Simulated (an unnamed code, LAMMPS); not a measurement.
# Elastic response of glassy 83P2O5-17Al2O3 (mol %) (80 atoms): runs compared

How stiff is glassy 83P2O5-17Al2O3 (mol %) (80 atoms), and how do its levels respond to strain?

Computed with the unnamed code: Kohn-Sham DFT, PBE, PAW (set soft_2), plane waves.

## 1. The cell as built

The cell holds 80 atoms: 20 P, 4 Al and 56 O. Its edges and angles: a = 10.199 Å, b = 10.199 Å, c = 10.199 Å, α = 90.0°, β = 90.0°, γ = 90.0°. 80 atoms (20 P, 4 Al, 56 O) placed at random at 2.43 g/cm³, melted at 4000 K for 10 ps at fixed volume with the Morse and Coulomb pair potential with partial charges (Pedone, Malavasi, Menziani, Cormack and Segre, J. Phys. Chem. B 110, 11780 (2006)). Quenched from 4000 K to 300 K at 6 K/ps and fixed volume, held 10 ps at zero pressure.

Limits known from the start: The quench rate of 6 K/ps far exceeds what a furnace or splat quench reaches, so expect more defects and frozen-in strain than in a real sample. The starting topology of bonds comes from the classical model, and needn't be the one that DFT or experiment would give. Only the Γ point is sampled.

## 2. The reference run

The reference is a single point at the end of the relaxation.

Every strained cell starts from the geometry of this run, and its atoms are relaxed with the cell held.

Its input, with most atom lines left out:

```yaml
crystal:
  lattice:
    - [10.39392, -0.06139, 0.31455]
    - [-0.06139, 9.967, 0.04967]
    - [0.31455, 0.04967, 10.33564]
  atoms:
    - { symbol: P, position: [0.41991, 0.93954, 0.88355] }
    - { symbol: P, position: [0.16039, 0.86691, 0.02009] }
    - { symbol: P, position: [0.04467, 0.0194, 0.6854] }
    - { symbol: P, position: [0.73237, 0.69143, 0.21906] }
    - { symbol: P, position: [0.19698, 0.2332, 0.54212] }
    - { symbol: P, position: [0.60065, 0.17575, 0.26035] }
    - { symbol: P, position: [0.32702, 0.12997, 0.28679] }
    [... atom lines 8 to 80 left out ...]
kpoints:
  mp_grid: { grid: [1, 1, 1] }
hamiltonian:
  xc: pbe
scf:
  occupations: { method: fixed }
output:
  forces: true
  stress: true
  populations: true
  dos:
    method: { smearing: { sigma: 0.1 } }
    de: 0.1
    projected: { site_lists: { Al: [Al], O: [O], P: [P] } }
  eigenvalues: true
  write_density: true
  write_potential: true
  volumetric_format: npy
  elf: true
```

| Property | Result |
| --- | --- |
| free energy per atom | -613.3698 eV/atom |
| r.m.s. force component | 0.00527 eV/Å |
| pressure | 0.003546 GPa |

Filled and empty levels are parted by 3.78 eV (at Γ alone); a semilocal functional tends to put such gaps too low. In a disordered cell it changes from sample to sample, and tail or defect levels can set it.

## 3. The runs

Each row is one run, on 4 threads of Intel Xeon Platinum 8259CL at 2.50GHz (Skylake/Cascade Lake), shared host. The free energy is the program's total, comparable only between runs with the same functional, potentials and atoms.

```tsv
run	atoms	outcome	ionic steps, all passes	free energy (eV)	time	host memory (GiB)
Single point at the start	80	converged	-	-49057.968	14 s	1.2
Cell and atoms relaxed	80	converged	35	-49069.582	4.6 min	1.2
Single point at the relaxed geometry	80	converged	-	-49069.582	15 s	1.3
Volume -3 %	80	converged	10	-49069.473	1.9 min	1.3
Volume +3 %	80	converged	14	-49069.492	2.1 min	1.3
Volume -6 %	80	converged	12	-49069.131	98 s	1.3
Volume +6 %	80	converged	13	-49069.150	2 min	1.4
Volume -10 %	80	converged	12	-49068.257	96 s	1.3
Stretched by 1 % along x	80	converged	4	-49069.553	38 s	1.3
Compressed by 1 % along x	80	converged	4	-49069.547	30 s	1.3
Sheared by 2 % in xy	80	converged	7	-49069.556	60 s	1.3
```

In some runs the program notes that the exchange-correlation potential is rough where the density is thin and the SCF threshold is loose for the stress.

## 4. Pressure against volume

Atoms are relaxed at each volume, in the scaled cell.

```tsv
volume change (%)	volume (Å³/atom)	energy change (meV/atom)	pressure (GPa)	largest move on relaxing (Å)	bonds	gap (eV)
-10	12.034	16.56	4.24	0.67	101	4.36
-6	12.569	5.64	2.33	0.38	101	4.16
-3	12.970	1.37	1.14	0.21	101	3.99
+0	13.371	0.00	0.00	-	101	3.78
+3	13.772	1.13	-1.09	0.39	101	3.54
+6	14.173	5.41	-2.34	0.44	101	3.29
```

## 5. Uniaxial strain and shear

Stress (GPa, compression positive) less that of the relaxed cell, atoms relaxed:

```tsv
strain	xx	yy	zz	xy	energy change (meV/atom)
stretched by 1 % along x	-1.043	-0.295	-0.327	-0.099	0.37
compressed by 1 % along x	1.080	0.337	0.352	0.088	0.45
sheared by 2 % in xy	-0.124	-0.201	-0.011	-0.516	0.33
```

## 6. Outcome

The bulk modulus, from the slope of pressure against ln V over the three points nearest the relaxed volume, is 37.2 GPa; between neighbouring points the slope runs 44, 38, 37, 37 and 43 GPa from the smallest volume up, without a steady fall, so no pressure derivative is given. At -10 % some atom moved by over 0.5 Å on relaxing, so that point may sit in another local minimum. The gap goes from 4.36 eV at the smallest volume to 3.29 eV at the largest, -6.5 eV per unit of ln V by a straight line, on the run's k-points. In the Cartesian axes of the cell, finite differences give C11 = 106, C12 = 31.6, C13 = 33.9 and C66 = 25.8 GPa (the shear of 2 % is the engineering strain, εxy = 0.01). The mean of C11, C12 and C13, which equals the bulk modulus in a cubic or isotropic solid, is 57.2 GPa: it lies 54 % over the bulk modulus from the volumes. For an isotropic solid C66 would equal (C11 − C12)/2 = 37.3 GPa; so small a sample needn't be isotropic, and C66 rests on one shear. With the bulk modulus and C66 as K and G, Young's modulus would be about 63 GPa and Poisson's ratio 0.22.

Caveats: Strains are finite and relaxations stop at the force tolerance of the input, which can leave moduli too stiff; they are those of a static cell at zero temperature. Volumes are changed with the cell's shape held, so in an anisotropic solid the modulus lies over the one under free hydrostatic load. The program notes that the SCF threshold of the relaxations is loose for the stress.

The DFT runs together took 16 min of wall time.

[Logs are printed without paths, hosts, clocks, repeated set-up lines and the standing remarks that a program may print on its own settings, such as how far it seeks lower states.]

[Hosts, paths, dates, database ids (printed as entryN), source tags and the programs' standing remarks are cut or masked in the printed files.]
